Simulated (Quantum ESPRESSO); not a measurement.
## Li2O (Fm-3m): phonons by linear response

How does Li2O (Fm-3m) vibrate, and is this structure a minimum?

Main program and level: Quantum ESPRESSO 7.5; DFT LDA, scalar-relativistic, plane waves, PseudoDojo norm-conserving pseudopotentials.

The experiments to compare with:

For Li2O, antifluorite (reference compound, spectrum in the supplementary information), “Metastable Cation-Disordered Niobium Tungsten Oxides as Li-ion Battery Anode Materials” (2023, arxiv:2306.08735) gives, by Raman spectroscopy: Raman mode (T2g) about 520 cm⁻¹ [reference compound quoted in passing for comparison; spectrum shown only in the …].

### Step 1. The structure

Symmetry: Fm-3m, No. 225, cubic system. The conventional cell has a = 4.610 Å, b = 4.610 Å, c = 4.610 Å, α = 90.00°, β = 90.00°, γ = 90.00°. Nearest to Li lie 4 O at 2.00 Å. Nearest to O lie 8 Li at 2.00 Å. Farther neighbours and most contacts between anions are not listed.

Coordinates:

```cif
data_structure
_symmetry_space_group_name_H-M 'P 1'
_symmetry_Int_Tables_number 1
_cell_length_a 3.2598
_cell_length_b 3.2598
_cell_length_c 3.2598
_cell_angle_alpha 60.000
_cell_angle_beta 60.000
_cell_angle_gamma 60.000
_cell_volume 24.49
loop_
_atom_site_label
_atom_site_type_symbol
_atom_site_fract_x
_atom_site_fract_y
_atom_site_fract_z
_atom_site_occupancy
Li1 Li 0.75000 0.75000 0.75000 1
Li2 Li 0.25000 0.25000 0.25000 1
O3 O 0.00000 0.00000 0.00000 1
```

### Step 2. A probe with smearing

A cheap run with smearing and empty bands tells whether the crystal has a gap, which decides between fixed occupations and smearing later on.

The input, probe.in:

```
&control
   calculation = 'scf'
   prefix = 'x'
   outdir = './tmp'
   pseudo_dir = './pseudo'
   tprnfor = .true.
   tstress = .true.
   verbosity = 'high'
/
&system
   ibrav = 2
   celldm(1) = 8.71163743
   nat = 3
   ntyp = 2
   ecutwfc = 84.0
   occupations = 'smearing'
   smearing = 'gaussian'
   degauss = 0.01
/
&electrons
   conv_thr = 1.0d-07
   mixing_beta = 0.7
   electron_maxstep = 100
/
ATOMIC_SPECIES
 Li      6.9400  Li.upf
 O      15.9990  O.upf
ATOMIC_POSITIONS crystal
 Li     0.750000000   0.750000000   0.750000000
 Li     0.250000000   0.250000000   0.250000000
 O      0.000000000   0.000000000   0.000000000
K_POINTS automatic
 6 6 6 0 0 0
```

Command:

```sh
OMP_NUM_THREADS=1 mpirun -n 4 pw.x -nk 4 -in probe.in > probe.out
```

What it wrote:

```text
[banners, grids, parts of the stress and lines that vanish by symmetry left out]
Program PWSCF v.7.5
     bravais-lattice index     =            2
     lattice parameter (alat)  =       8.7116  a.u.
[...]
kinetic-energy cutoff     =      84.0000  Ry
     charge density cutoff     =     336.0000  Ry
     scf convergence threshold =      1.0E-07
[...]
Exchange-correlation= SLA  PW   NOGX NOGC
                           (   1   4   0   0   0   0   0)
[...]
48 Sym. Ops., with inversion, found
[...]
(     0          1          0      )
                  (     0          0          1      )
[...]
(  0.0000000  1.0000000  0.0000000 )
                  (  0.0000000  0.0000000  1.0000000 )
[...]
(     1          0         -1      )
                  (     0          0         -1      )
[...]
(     0          1         -1      )
                  (     0          1          0      )
[...]
( -1.0000000  0.0000000  0.0000000 )
                  (  0.0000000  1.0000000  0.0000000 )
[...]
number of k points=    16  Gaussian smearing, width (Ry)=  0.0100
[...]
End of self-consistent calculation
[...]
the Fermi energy is     3.6563 ev
!    total energy              =     -61.75119427 Ry
[...]
convergence has been achieved in   7 iterations
[...]
atom    1 type  1   force =     0.00000000    0.00000000   -0.00000000
     atom    2 type  1   force =     0.00000000    0.00000000    0.00000000
     atom    3 type  2   force =    -0.00000000   -0.00000000    0.00000000
[...]
Total force =     0.000000     Total SCF correction =     0.000000
[...]
total   stress  (Ry/bohr**3)                   (kbar)     P=      -63.88
[...]
XML data file, charge density, pseudopotentials, collected wavefunctions

   JOB DONE.
```

Elapsed: 1.9 s, on 4 MPI ranks of Arm Neoverse V1, shared host; 7.3 s of CPU time.

Numbers from this step:

- volume per atom: 8.164 Å³
- pressure: -6.388 GPa
- gap on the k-mesh: 4.840 eV

A gap of 4.8 eV opens on this mesh, so the crystal is taken as an insulator; the start stands at -6.4 GPa.

### Step 3. Relaxation

The relaxation runs at a cutoff a fifth above that of the response, since stress converges more slowly with the basis than frequencies do. Forces and stress are brought to rest with tight thresholds.

The input, relax.in:

```
&control
   calculation = 'vc-relax'
   prefix = 'x'
   outdir = './tmp'
   pseudo_dir = './pseudo'
   tprnfor = .true.
   tstress = .true.
   forc_conv_thr = 2.0d-05
   etot_conv_thr = 1.0d-07
   nstep = 40
/
&system
   ibrav = 2
   celldm(1) = 8.71163743
   nat = 3
   ntyp = 2
   ecutwfc = 101
   occupations = 'fixed'
   nbnd = 8
/
&electrons
   conv_thr = 1.0d-11
   mixing_beta = 0.7
   electron_maxstep = 100
/
&ions
/
&cell
   press_conv_thr = 0.2
/
ATOMIC_SPECIES
 Li      6.9400  Li.upf
 O      15.9990  O.upf
ATOMIC_POSITIONS crystal
 Li     0.750000000   0.750000000   0.750000000
 Li     0.250000000   0.250000000   0.250000000
 O      0.000000000   0.000000000   0.000000000
K_POINTS automatic
 8 8 8 0 0 0
```

Command:

```sh
OMP_NUM_THREADS=1 mpirun -n 4 pw.x -nk 4 -in relax.in > relax.out
```

What it wrote:

```text
[banners, grids, parts of the stress and lines that vanish by symmetry left out]
[banner, memory and clock lines left out]
Program PWSCF v.7.5

[...]
kinetic-energy cutoff     =     101.0000  Ry
     charge density cutoff     =     404.0000  Ry
     scf convergence threshold =      1.0E-11
[...]
energy convergence thresh.=      1.0E-07
     force convergence thresh. =      2.0E-05
     press convergence thresh. =      2.0E-01
     Exchange-correlation= SLA  PW   NOGX NOGC
                           (   1   4   0   0   0   0   0)
[...]
48 Sym. Ops., with inversion, found
[...]
number of k points=    29
[...]
End of self-consistent calculation
[...]
highest occupied, lowest unoccupied level (ev):     2.4691    7.3098
!    total energy              =     -61.75122325 Ry
[...]
convergence has been achieved in  11 iterations
[...]
atom    1 type  1   force =     0.00000000    0.00000000    0.00000000
     atom    2 type  1   force =     0.00000000    0.00000000    0.00000000
     atom    3 type  2   force =     0.00000000    0.00000000    0.00000000
     Total force =     0.000000     Total SCF correction =     0.000000
[...]
total   stress  (Ry/bohr**3)                   (kbar)     P=      -63.35
[...]
number of bfgs steps    =   0
[...]
CELL_PARAMETERS (alat=  8.71163743)
[...]
ATOMIC_POSITIONS (crystal)
Li               0.7500000000        0.7500000000        0.7500000000
Li               0.2500000000        0.2500000000        0.2500000000
O                0.0000000000        0.0000000000        0.0000000000
[...]
New effective cutoffs (rho, wfc):  412.50  103.19
[...]
End of self-consistent calculation
[...]
highest occupied, lowest unoccupied level (ev):     2.6910    7.5915
!    total energy              =     -61.75308244 Ry
[...]
convergence has been achieved in   6 iterations
[...]
atom    1 type  1   force =    -0.00000000    0.00000000   -0.00000000
     atom    2 type  1   force =     0.00000000   -0.00000000    0.00000000
     atom    3 type  2   force =     0.00000000    0.00000000    0.00000000
     Total force =     0.000000     Total SCF correction =     0.000000
[...]
total   stress  (Ry/bohr**3)                   (kbar)     P=      -39.55
[...]
number of bfgs steps    =   1
[...]
CELL_PARAMETERS (alat=  8.71163743)
[...]
ATOMIC_POSITIONS (crystal)
Li               0.7500000000        0.7500000000        0.7500000000
[...]
New effective cutoffs (rho, wfc):  426.31  106.65
[...]
End of self-consistent calculation
[...]
highest occupied, lowest unoccupied level (ev):     3.0449    8.0351
!    total energy              =     -61.75407928 Ry
[...]
convergence has been achieved in   8 iterations
[...]
atom    1 type  1   force =    -0.00000000    0.00000000    0.00000000
     atom    2 type  1   force =     0.00000000    0.00000000   -0.00000000
     atom    3 type  2   force =    -0.00000000   -0.00000000   -0.00000000
     Total force =     0.000000     Total SCF correction =     0.000000
[...]
total   stress  (Ry/bohr**3)                   (kbar)     P=        3.28
[...]
number of bfgs steps    =   2
[...]
CELL_PARAMETERS (alat=  8.71163743)
[...]
ATOMIC_POSITIONS (crystal)
[...]
New effective cutoffs (rho, wfc):  425.25  106.38
[...]
End of self-consistent calculation
[...]
highest occupied, lowest unoccupied level (ev):     3.0177    8.0012
!    total energy              =     -61.75408512 Ry
[...]
convergence has been achieved in   5 iterations
[...]
atom    1 type  1   force =     0.00000000    0.00000000   -0.00000000
     atom    2 type  1   force =     0.00000000    0.00000000    0.00000000
     atom    3 type  2   force =     0.00000000    0.00000000   -0.00000000
     Total force =     0.000000     Total SCF correction =     0.000000
[...]
total   stress  (Ry/bohr**3)                   (kbar)     P=       -0.23
[...]
number of bfgs steps    =   3
[...]
CELL_PARAMETERS (alat=  8.71163743)
[...]
ATOMIC_POSITIONS (crystal)
[...]
New effective cutoffs (rho, wfc):  425.32  106.40
[...]
End of self-consistent calculation
[...]
highest occupied, lowest unoccupied level (ev):     3.0195    8.0034
!    total energy              =     -61.75408515 Ry
[...]
convergence has been achieved in   4 iterations
[...]
atom    1 type  1   force =     0.00000000   -0.00000000   -0.00000000
     atom    2 type  1   force =     0.00000000    0.00000000   -0.00000000
     atom    3 type  2   force =     0.00000000    0.00000000    0.00000000
     Total force =     0.000000     Total SCF correction =     0.000000
[...]
total   stress  (Ry/bohr**3)                   (kbar)     P=       -0.00
[...]
bfgs converged in   5 scf cycles and   4 bfgs steps
[...]
End of BFGS Geometry Optimization
     Final enthalpy           =     -61.7540851516 Ry
     File ./tmp/x.bfgs deleted, as requested
[...]
CELL_PARAMETERS (alat=  8.71163743)
[...]
ATOMIC_POSITIONS (crystal)
[...]
Li               0.2500000000        0.2500000000        0.2500000000
O               -0.0000000000        0.0000000000       -0.0000000000
[...]
Final scf calculation at the relaxed structure.
[...]
kinetic-energy cutoff     =     101.0000  Ry
     charge density cutoff     =     404.0000  Ry
     scf convergence threshold =      1.0E-13
[...]
press convergence thresh. =      2.0E-01
     Exchange-correlation= SLA  PW   NOGX NOGC
                           (   1   4   0   0   0   0   0)
[...]
48 Sym. Ops., with inversion, found
[...]
number of k points=    29
[...]
End of self-consistent calculation
[...]
highest occupied, lowest unoccupied level (ev):     3.0195    8.0034
!    total energy              =     -61.75408279 Ry
[...]
convergence has been achieved in  13 iterations
[...]
atom    1 type  1   force =     0.00000000    0.00000000    0.00000000
     atom    2 type  1   force =     0.00000000    0.00000000    0.00000000
     atom    3 type  2   force =     0.00000000   -0.00000000    0.00000000
     Total force =     0.000000     Total SCF correction =     0.000000
[...]
total   stress  (Ry/bohr**3)                   (kbar)     P=       -0.01
[...]
XML data file, charge density, pseudopotentials, collected wavefunctions
```

Elapsed: 16 s, on 4 MPI ranks.

Relaxation path:

| step | energy less that of the first step (eV) | largest force (eV/Å) | pressure (GPa) | volume (Å³) |
| --- | --- | --- | --- | --- |
| 1 | 0.0000 | 0.0000 | -6.33 | 24.49 |
| 2 | -0.0253 | 0.0000 | -3.95 | 23.71 |
| 3 | -0.0389 | 0.0000 | 0.33 | 22.57 |
| 4 | -0.0389 | 0.0000 | -0.02 | 22.65 |
| 5 | -0.0389 | 0.0000 | 0.00 | 22.65 |
| 6 | -0.0389 | 0.0000 | 0.00 | 22.65 |

| conventional cell, symmetrised | before | after | change |
| --- | --- | --- | --- |
| a (Å) | 4.610 | 4.491 | -2.6 % |
| b (Å) | 4.610 | 4.491 | -2.6 % |
| c (Å) | 4.610 | 4.491 | -2.6 % |
| volume (Å³/atom) | 8.16 | 7.55 | -7.5 % |

The relaxed structure:

```cif
data_structure
_symmetry_space_group_name_H-M 'P 1'
_symmetry_Int_Tables_number 1
_cell_length_a 3.1757
_cell_length_b 3.1757
_cell_length_c 3.1757
_cell_angle_alpha 60.000
_cell_angle_beta 60.000
_cell_angle_gamma 60.000
_cell_volume 22.65
loop_
_atom_site_label
_atom_site_type_symbol
_atom_site_fract_x
_atom_site_fract_y
_atom_site_fract_z
_atom_site_occupancy
Li1 Li 0.75000 0.75000 0.75000 1
Li2 Li 0.25000 0.25000 0.25000 1
O3 O 0.00000 0.00000 0.00000 1
```

The last row of the table of steps is pw.x's closing run on a basis chosen anew for the final cell, so its energy can jump.

Read from the output:

* volume per atom: 7.549 Å³
* pressure: -0.001 GPa
* gap on the k-mesh: 4.984 eV

The volume changes by -7.5 % from the cell with which this run began.

### Step 4. Self-consistent run for the response

The response is built on this ground state, so it is converged far tighter than an energy would need. With a gap, occupations are fixed, which also allows the response to an electric field.

The input, scf.in:

```
&control
   calculation = 'scf'
   prefix = 'x'
   outdir = './tmp'
   pseudo_dir = './pseudo'
   tprnfor = .true.
   tstress = .true.
/
&system
   ibrav = 2
   celldm(1) = 8.48694095
   nat = 3
   ntyp = 2
   ecutwfc = 84.0
   occupations = 'fixed'
   nbnd = 8
/
&electrons
   conv_thr = 1.0d-12
   mixing_beta = 0.7
   electron_maxstep = 100
/
ATOMIC_SPECIES
 Li      6.9400  Li.upf
 O      15.9990  O.upf
ATOMIC_POSITIONS crystal
 Li     0.750000000   0.750000000   0.750000000
 Li     0.250000000   0.250000000   0.250000000
 O      0.000000000   0.000000000   0.000000000
K_POINTS automatic
 8 8 8 0 0 0
```

Command:

```sh
OMP_NUM_THREADS=1 mpirun -n 4 pw.x -nk 4 -in scf.in > scf.out
```

What it wrote:

```text
[banners, grids, parts of the stress and lines that vanish by symmetry left out]
[banner, memory and clock lines left out]
Program PWSCF v.7.5

[...]
kinetic-energy cutoff     =      84.0000  Ry
     charge density cutoff     =     336.0000  Ry
     scf convergence threshold =      1.0E-12
[...]
Exchange-correlation= SLA  PW   NOGX NOGC
                           (   1   4   0   0   0   0   0)
[...]
48 Sym. Ops., with inversion, found
[...]
number of k points=    29
[...]
End of self-consistent calculation
[...]
highest occupied, lowest unoccupied level (ev):     3.0195    8.0034
!    total energy              =     -61.75405748 Ry
[...]
convergence has been achieved in  12 iterations
[...]
atom    1 type  1   force =     0.00000000    0.00000000   -0.00000000
     atom    2 type  1   force =     0.00000000    0.00000000    0.00000000
     atom    3 type  2   force =     0.00000000    0.00000000    0.00000000
     Total force =     0.000000     Total SCF correction =     0.000000
[...]
total   stress  (Ry/bohr**3)                   (kbar)     P=       -0.32
[...]
XML data file, charge density, pseudopotentials, collected wavefunctions
```

Wall time 3.5 s (4 MPI ranks).

Read from the output:

```
pressure : -0.032 GPa
```

The cell stands at -0.032 GPa, close enough for phonons.

(Part 1 of 3 ends here.)

[Host names and launcher messages were left out of these logs when they were recorded.]

[Logs are printed without paths, hosts, clocks, repeated set-up lines and the standing remarks that a program may print on its own settings, such as how far it seeks lower states.]

[Hosts, paths, dates, database ids (printed as entryN), source tags and the programs' standing remarks are cut or masked in the printed files.]
